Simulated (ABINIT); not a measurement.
GaN (F-43m), treated twice.

It takes space group F-43m (No. 216, cubic). The conventional cell has a = 4.507 Å, b = 4.507 Å, c = 4.507 Å, α = 90.00°, β = 90.00°, γ = 90.00°. Nearest to Ga lie 4 N at 1.95 Å. Nearest to N lie 4 Ga at 1.95 Å. Farther neighbours and most contacts between anions are not listed.

```cif
data_structure
_symmetry_space_group_name_H-M 'P 1'
_symmetry_Int_Tables_number 1
_cell_length_a 3.1869
_cell_length_b 3.1869
_cell_length_c 3.1869
_cell_angle_alpha 60.000
_cell_angle_beta 60.000
_cell_angle_gamma 60.000
_cell_volume 22.89
loop_
_atom_site_label
_atom_site_type_symbol
_atom_site_fract_x
_atom_site_fract_y
_atom_site_fract_z
_atom_site_occupancy
Ga1 Ga 0.00000 0.00000 0.00000 1
N2 N 0.75000 0.75000 0.75000 1
```

The cell and positions are those that the Materials Project relaxed with its own functionals (PBE, PBE+U or r2SCAN), kept fixed. This is not the form that GaN usually takes at ambient conditions.

The first (ABINIT, G0W0 on PBE, norm-conserving files, 6×6×6 mesh, 182 bands, screening to 359.2 eV, Godby-Needs plasmon pole) moved the gap on the mesh from 1.75 eV to 2.63 eV.

**Question.** What gap does the second give (ABINIT, evGW0 on PBE, norm-conserving files, 6×6×6 mesh, 182 bands, screening to 359.2 eV, Godby-Needs plasmon pole, carried to self-consistency)?

2.78 eV, that is +0.15 eV from the first. Updating the levels in G widens the gap a little.

The many-body steps are scalar-relativistic: spin-orbit coupling is not in them.

Wall times in the study that this comes from, which may hold more runs than are used here (ABINIT, PBE, GaN, 2 atoms, cutoff 45 Ha), all on 8 MPI ranks of Arm Neoverse N1, shared host:

| run | k-mesh | bands | screening cutoff | frequencies | runs | wall time |
| --- | --- | --- | --- | --- | --- | --- |
| SCF | 8×8×8 | – | – | – | 1 | 13 s |
| states at fixed density | 6×6×6 | 190 | – | – | 1 | 34 s |
| screening | 6×6×6 | 182 | 13.2 Ha | plasmon pole | 1 | 9.8 min |
| G0W0 self-energy | 6×6×6 | 182 | 13.2 Ha | plasmon pole | 1 | 85 s |
| evGW0 self-energy, one cycle | 6×6×6 | 182 | 13.2 Ha | plasmon pole | 3 | 37 min each |

Each time is that of one step. Some steps read the files of earlier runs, which need not all be listed here.

[Paths, hosts, dates, memory and timing lines, banners, echoed tables and standing remarks are left out of the program output.]

[Logs are printed without paths, hosts, clocks, repeated set-up lines and the standing remarks that a program may print on its own settings, such as how far it seeks lower states.]

[Runs of the session that timed out or met a known fault of the program may be left out.]

[Hosts, paths, dates, database ids (printed as entryN), source tags and the programs' standing remarks are cut or masked in the printed files.]

[G0W0 gaps are taken among the corrected bands and points alone; a level outside them can change the order at an edge.]

[Where the unnamed code stands beside ABINIT at settings called matched, ABINIT's density can come from a denser mesh and the files from another edition; pairs whose starting gaps differed by over 0.03 eV were left out, so agreement reads better than it is.]
